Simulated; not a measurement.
# Where F_i (void) puts its levels in the gap of SiC (P6_3mc)

Wanted: the transition levels of a interstitial in SiC (P6_3mc), from a cell of 108 host atoms with 1 F put in.

Calculated with an electronic-structure code; place-levels on r2SCAN runs: charge-transition levels and formation energies with image-charge correction and potential alignment at the atomic sites; PAW set soft_1.

**What experiment says.**

“Charge spill-out and work function of few-layer graphene on SiC(0001)” (2018, arxiv:1806.04908) quotes from earlier work for SiC, 6H (bulk crystal, literature): band gap (indirect gap, experimental literature value) 3.03 eV [Literature value cited in passing in the theory part; temperature and measurement method …].

**1. The structure**

The cell holds 109 atoms: 54 Si, 54 C and 1 F. Its edges and angles: a = 9.236 Å, b = 9.236 Å, c = 15.108 Å, α = 90.0°, β = 90.0°, γ = 120.0°. It derives from SiC (space group P6_3mc). Nearest the centre at fractional (0.111, 0.222, 0.437): F109 at 0.00 Å, Si5 at 2.01 Å, Si53 at 2.01 Å, Si17 at 2.01 Å, C8 at 2.01 Å, C56 at 2.01 Å, C20 at 2.01 Å, Si74 at 2.37 Å.

The host's dielectric constants go in as inputs: (7.09, 7.09, 7.35) for the electrons alone, (10.43, 10.43, 10.95) with the ions, computed on the host (DFPT, PBEsol, on the r2SCAN cell), and a cell off the functional's own equilibrium shifts the ionic part.

The cell's shortest repeat is 9.2 Å.

**2. What was run first**

A transition level is the Fermi level at which two charge states cost the same, so each charge needs its own total energy, at its own relaxed structure.

Each atom starts 0.05 Å or so off its site in a random direction: a symmetric start keeps its symmetry, and would miss off-centre moves and Jahn–Teller distortions. Forces are taken at one point at (¼, ¼, ¼). The cell holds 1 electron more than the neutral one, with a uniform background that keeps it neutral on the whole.

The sampling was tested on the host first: at the k-points planned (1x1x1 shifted 0.25 0.25 0.25) its energy lies -0.041 eV an atom from the dense-mesh value, a large miss, so this sampling is coarse for the host.

One of the inputs; charge, spin and start change from state to state.

Contents of qm1.relax/input.yaml:

```yaml
crystal:
  lattice:
    - [3.07866498, 0.0, 0.0]
    - [-1.53933249, 2.66620208, 0.0]
    - [0.0, 0.0, 15.1078644]
  atoms:
    - { symbol: Si, position: [0.33333333, 0.66666667, 0.8329854] }
    - { symbol: Si, position: [0.66666667, 0.33333333, 0.3329854] }
    - { symbol: Si, position: [0.66666667, 0.33333333, 0.66650102] }
    - { symbol: Si, position: [0.33333333, 0.66666667, 0.16650102] }
    - { symbol: Si, position: [0.0, 0.0, 0.49972248] }
    - { symbol: Si, position: [0.0, 0.0, 0.99972248] }
    - { symbol: C, position: [0.0, 0.0, 0.87436694] }
    - { symbol: C, position: [0.0, 0.0, 0.37436694] }
    - { symbol: C, position: [0.33333333, 0.66666667, 0.70799668] }
    - { symbol: C, position: [0.66666667, 0.33333333, 0.20799668] }
    - { symbol: C, position: [0.66666667, 0.33333333, 0.54152848] }
    - { symbol: C, position: [0.33333333, 0.66666667, 0.04152848] }
  supercell: [3, 3, 1]
  defects:
    - { interstitial: { symbol: F, position: [0.111111, 0.222222, 0.437048] } }
total_charge: -1
basis:
  ecutwfc: 500
  xc_grid: 2
hamiltonian:
  xc: r2scan
  pseudopotentials: { kind: paw, paw: { folder: soft_1 } }
kpoints:
  mp_grid: { grid: [1, 1, 1], shift: [0.25, 0.25, 0.25] }
scf:
  occupations: { method: fixed }
  max_iter: 60
output:
  forces: true
  charged_corrections:
    epsilon: [7.09, 7.09, 7.35]
    static_epsilon: [10.43, 10.43, 10.95]
relax:
  f_tol: 0.02
  max_steps: 80
  random_displacement: { amplitude: 0.05, seed: 6191 }
checkpoint:
  write: "../qm1.relax.run"
  compress: false
  write_wavefunctions: true
  write_every: 100000
```

On the command line:

```
$ dft run input.yaml --threads 4 --pin off --max-ram 15073MiB --backend cpu --events-out ev --progress --plain --runs-dir out
```

Defect states can disperse in a cell of this size, so the energy is taken again at a 2×2×2 shifted mesh, on the relaxed structure.

The run of this state that the levels use, under r2SCAN:

Contents of qm1.point/input.yaml:

```yaml
crystal:
  checkpoint: "../qm1.relax.run"
  host: checkpoint
total_charge: -1
basis:
  ecutwfc: 500
  xc_grid: 2
hamiltonian:
  xc: r2scan
  pseudopotentials: { kind: paw, paw: { folder: soft_1 } }
kpoints:
  mp_grid: { grid: [2, 2, 2], shift: [0.5, 0.5, 0.5] }
scf:
  occupations: { method: fermi_dirac, width: 0.01 }
  max_iter: 60
output:
  forces: true
  eigenvalues: true
  charged_corrections:
    epsilon: [7.09, 7.09, 7.35]
    static_epsilon: [10.43, 10.43, 10.95]
    defect_position: [0.111111, 0.222222, 0.437048]
  eigenstates: { localisation: true }
  populations: true
  band_densities: [{ bands: [v1, v1] }, { bands: [c1, c1] }]
  write_density: true
  write_potential: true
  volumetric_format: npy
  elf: true
checkpoint:
  read: "../qm1.relax.run"
  write: "../qm1.point.run"
  compress: false
  write_wavefunctions: false
  write_every: 100000
```

Relaxations under r2SCAN at one point at (¼, ¼, ¼); times on 4 threads of Arm Neoverse V1, shared host:

```
charge  moment (μB)  occupations    outcome  steps  largest displacement against the far atoms (Å)     time
    −1            0        fixed  converged      6                                            0.30  3.7 min
     0            1        fixed  converged      7                                            0.31  9.4 min
```

Single points under r2SCAN at a 2×2×2 shifted mesh; times on 4 threads of Arm Neoverse V1, shared host:

```
charge  moment (μB)  occupations    outcome     time
    −1            0  fermi-dirac  converged  3.8 min
     0            1  fermi-dirac  converged   12 min
```

Distances (Å) from F109 to the nearest atoms after relaxation with r2SCAN:

```
charge  moment (μB)       1.       2.       3.      4.      5.      6.
    −1            0  Si 1.86  Si 1.86  Si 1.87  C 2.26  C 2.26  C 2.26
     0            1  Si 1.86  Si 1.86  Si 1.87  C 2.26  C 2.26  C 2.26
```

**3. Placing the levels, r2SCAN**

A charged cell interacts with its images and the background, and its potential has another zero than the host's. place-levels removes the first by a point-charge model, screened by the static dielectric constant since the ions have relaxed around the charge, and the second by comparing potentials at atoms far from the defect.

The host is a run of the defect-free crystal in the same cutoffs, grids and k-points, so that basis and sampling errors cancel in part in the differences. The host is run in a cell of 12 atoms on a matching mesh. Its band edges are searched through the zone by a band path, so the gap is smaller than, or equal to, that on the mesh. Chemical potentials are energies per atom of F (F2 molecule), run with the same functional and cutoff.

Contents of levels.point.yaml:

```yaml
host:
  run: host.point.run
states: [qm1.point.run, q0_M1.point.run]
geometry_from:
  qm1.point.run: qm1.relax.run
  q0_M1.point.run: q0_M1.relax.run
  host.point.run: host.relax.run
chemical_potentials:
  F:
    energy: -806.862156
    dataset: "<sha256 of the dataset>"
epsilon: [7.09, 7.09, 7.35]
static_epsilon: [10.43, 10.43, 10.95]
vertical:
  - { from: qm1.point.run, to: qm1.point_neutral.run }
```

On the command line:

```
$ dft place-levels levels.point.yaml -- --threads 4 --pin off --max-ram 15073MiB
```

Numbers of over 12 decimals in the logs are rounded to 6 here.

Log:

```text
[... repeated set-up lines and file paths are left out, and long positions are rounded to six places ...]
(0/-1) 0.035 eV above the valence edge, 2.334 eV under the conduction edge
formation energy of charge 0: +2.223 eV with the Fermi level at the valence edge
formation energy of charge -1: +2.258 eV with the Fermi level at the valence edge
vertical -1 to 0: no energy, since no alignment is typed
  the change from vertical[0].from (qm1.point.run) to vertical[0].to (qm1.point_neutral.run): by its potential at epsilon [7.09, 7.09, 7.35] it stands at 0.989 0.345 0.502, with an rms radius of about 5.9 Å (3.3 3.3 3.8 Å across the planes of the cell's [...]
  edges by r2scan, gap 2.368 eV; the host is sampled to repeats of 18.47 Å
  the defect's cells are sampled to repeats of 18.47 Å, like sampling
  charge 0: +0.000 eV for its dipole among its images, -0.001 omitted
  states[1] (q0_M1.point.run): levels filled in part (TS 0.005 eV): its energy is of no whole electron's
  charge -1: -48927.1031 eV with its correction of +0.076 eV, at epsilon [10.43, 10.43, 10.95], aligned at sites: +0.0906 eV, mean over 76 atomic sites at or beyond 4.62 Å from the defect at [0.1111, 0.2222, 0.4370], with +0.000017 for the charge's moments [...]
  of states[1] (q0_M1.point.run): its alignment with the host at atomic sites is doubtful: the mean over the far sites moves by +0.0545 eV from their farther parts to their nearer, more than 0.05 eV. [...]
  of states[0] (qm1.point.run): how wide its charge is, is not read beside other atoms or cores, and a band state would take no correction. [...]
  of vertical[0].from (qm1.point.run): it parts from the run at its places by a charge that spreads by about 3.3 Å along one vector (1.4 Å or more is wide), by its potential at epsilon [7.09, 7.09, 7.35], taken for that of held ions (one typed too small [...]
  vertical[0].to (qm1.point_neutral.run): levels filled in part (TS 0.004 eV): its energy is of no whole electron's
  of vertical[0].to (qm1.point_neutral.run): its moments are held at its close (magnetization.spin_locking), by a field of 0.078 eV a Bohr magneton, and its energy and levels are of the state that this holds: a run that lets them go can end lower; [...]
```

Run time: 0.3 s. Hardware: 4 threads of Arm Neoverse V1, shared host.

Levels between the charges placed, in eV above the valence top:

```
        gap (eV)  (0/−1)
r2SCAN      2.37    0.03
```

Corrections by state:

```
charge  moment (μB)  image terms and alignment (eV)  band filling (eV)                                  ε used  over the lowest of its charge, as the program ranks them, band filling apart (eV)
     0          1.0                           0.000                  -                                       -                                                                              0.000
    −1          0.0                           0.076                  -  principal values (10.43, 10.43, 10.95)                                                                              0.000
```

The charged structures listed were also run neutral, and place-levels reads from each pair, by the potential or the spins, how wide the charge is by which they differ; that can be the carrier of either run.

```
charge  rms radius (Å)  spread where it is widest against the cell (Å)  wide from (Å)  reading
    −1             5.9                                            3.27           1.39     wide
```

The neutral runs of these pairs need not share the spin of the lowest neutral state, and very wide values only mean spread over the cell.

From the program's caveats on the states, each cut to its opening words:

- charge 0 (1 μB): its alignment with the host at atomic sites is doubtful: the mean over the far sites moves by +0.0545 eV from their farther parts to their nearer, more than [...]
- charge 0 (1 μB): its sublattices stand up to 0.0166 Å off the host's, which by the two runs' forces adds about +0.01 eV to its energy against the host's, and moves the band [...]
- charge 0 (1 μB): its moments are held at its close (magnetization.spin_locking), by a field of 0.062 eV a Bohr magneton, and its energy and levels are of the state that this [...]
- charge 0 (1 μB): flagged: stability check not made
- charge −1: how wide its charge is, is not read beside other atoms or cores, and a band state would take no correction

The host's formation energy from the elements is -0.356 eV per atom; it sets how far the chemical potentials can move.

Limit set by the element alone; other compounds of these elements are not counted. Chemical potentials from the elements' reference states: C 0.00 eV, Si -0.71 eV, F 0.00 eV. Formation energy by charge state (C-rich; gap 2.37 eV):

```
charge  at valence top (eV)  at conduction bottom (eV)  correction included (eV)
     0                 2.22                       2.22                      0.00
    −1                 2.26                      -0.11                      0.08
```

Fermi level (eV), lowest formation energy (eV) and a bar from the least value:
```
     0.00       2.22 ##############################
     0.22       2.04 ############################
     0.43       1.83 #########################
     0.65       1.61 ######################
     0.86       1.40 ###################
     1.08       1.18 #################
     1.29       0.96 ##############
     1.51       0.75 ###########
     1.72       0.53 ########
     1.94       0.32 ######
     2.15       0.10 ###
     2.37      -0.11
```

Limit set by the element alone; other compounds of these elements are not counted. Chemical potentials from the elements' reference states: Si 0.00 eV, C -0.71 eV, F 0.00 eV. Formation energies (Si-rich), with the Fermi level at the valence top and at the conduction bottom (gap 2.37 eV):

```
charge  at valence top (eV)  at conduction bottom (eV)  correction included (eV)
     0                 2.22                       2.22                      0.00
    −1                 2.26                      -0.11                      0.08
```

```json
{"Fermi level (eV)": "0.00", "lowest formation energy (eV)": "2.22"}
{"Fermi level (eV)": "0.22", "lowest formation energy (eV)": "2.04"}
{"Fermi level (eV)": "0.43", "lowest formation energy (eV)": "1.83"}
{"Fermi level (eV)": "0.65", "lowest formation energy (eV)": "1.61"}
{"Fermi level (eV)": "0.86", "lowest formation energy (eV)": "1.40"}
{"Fermi level (eV)": "1.08", "lowest formation energy (eV)": "1.18"}
{"Fermi level (eV)": "1.29", "lowest formation energy (eV)": "0.96"}
{"Fermi level (eV)": "1.51", "lowest formation energy (eV)": "0.75"}
{"Fermi level (eV)": "1.72", "lowest formation energy (eV)": "0.53"}
{"Fermi level (eV)": "1.94", "lowest formation energy (eV)": "0.32"}
{"Fermi level (eV)": "2.15", "lowest formation energy (eV)": "0.10"}
{"Fermi level (eV)": "2.37", "lowest formation energy (eV)": "-0.11"}
```

**4. The same at the relaxations' own k-points**

The relaxations' own energies give the levels at their sampling, for comparison.

Contents of levels.relax_mesh.yaml:

```yaml
host:
  run: host.relax.run
states: [qm1.relax.run, q0_M1.relax.run]
chemical_potentials:
  F:
    energy: -806.862156
    dataset: "<sha256 of the dataset>"
```

On the command line:

```
$ dft place-levels levels.relax_mesh.yaml -- --threads 4 --pin off --max-ram 15073MiB
```

Log:

```text
(0/-1) 0.018 eV beneath the valence edge (-0.082 eV without the band-filling correction), in the valence band
formation energy of charge 0: +2.376 eV with the Fermi level at the valence edge
formation energy of charge -1: +2.358 eV with the Fermi level at the valence edge
  edges by r2scan, gap 2.378 eV; the host is sampled to repeats of 16.00 Å
[... the lines on each state left out ...]
```

The job ended after 0.12 s (4 threads).

Levels between neighbouring charges, in eV above the valence top:

```
                        gap (eV)  (0/−1)
one point at (¼, ¼, ¼)      2.38   -0.02
  a 2×2×2 shifted mesh      2.37    0.03
```

Going from one point at (¼, ¼, ¼) to a 2×2×2 shifted mesh moves formation energies against the elements by up to 0.15 eV; band-filling terms, which differ between samplings, are in these energies.

**5. Results**

| Quantity | Value |
| --- | --- |
| gap of the host | 2.37 eV (r2SCAN) |
| level (0/minus 1) | 0.03 eV above the valence top |
| lowest of the charges placed, just above the valence top (0.02 eV) | 0 |
| lowest of the charges placed, just below the conduction bottom (0.02 eV) | −1 |
| lowest formation energy at mid-gap of the charges run, C-rich | 1.07 eV |
| lowest formation energy at mid-gap of the charges run, Si-rich | 1.07 eV |

**Reading.** Of the charges placed (−1 and 0), the lowest changes at 0.03 eV (0/−1) above the valence top, in a gap of 2.37 eV. (0/−1) lies nearer to a band edge than the share of the finite-size correction in it (0.08 eV), and that correction holds for a localised charge alone. (0/−1) lies 0.03 eV from a band edge, less than the doubt on such levels. Charges above 0 and below −1 were not placed, so these runs say nothing of levels that involve them. States placed: 0 at 1 μB; −1 at 0 μB. Other spin states or structures, where not listed, weren't placed. F is taken at its element; compounds, which aren't counted here, bound the chemical potentials and would shift these formation energies. Going from one point at (¼, ¼, ¼) to a 2×2×2 shifted mesh moves formation energies against the elements by up to 0.15 eV; band-filling terms, which differ between samplings, are in these energies. The program doubts the alignment of potentials for at least one state, a sign that the cell is small. Limits: r2SCAN makes the gap too small and tends to spread out bound carriers; where a gas molecule sets a chemical potential or the host's formation energy, its binding is uncorrected; force components of up to 0.21 eV/Å remain in a run at the final settings.

Computed beside measured:

```
                             quantity  measured           r2SCAN
band gap (least gap of the host) (eV)      3.03  2.37 (-0.66 eV)
```

Measured values from arxiv:1806.04908 (2018).

Verdict: The band gap is off by -0.66 eV: a clear miss. Local and semilocal functionals usually give gaps below the measured ones. Zero-point and thermal motion shift the measured gap.

[Logs are printed without paths, hosts, clocks, repeated set-up lines and the standing remarks that a program may print on its own settings, such as how far it seeks lower states.]

[Hosts, paths, dates, database ids (printed as entryN), source tags and the programs' standing remarks are cut or masked in the printed files.]

[Where a table of states has a column of steps, it counts the stored structures, which are thinned; the runs took as many ionic steps or more.]

[A defect's name tells the site on which it was built; relaxed atoms can leave that site.]

[For some hosts the program warned that the k-mesh of the response run may be too coarse for force constants and the static dielectric constant; such warnings are not shown here.]
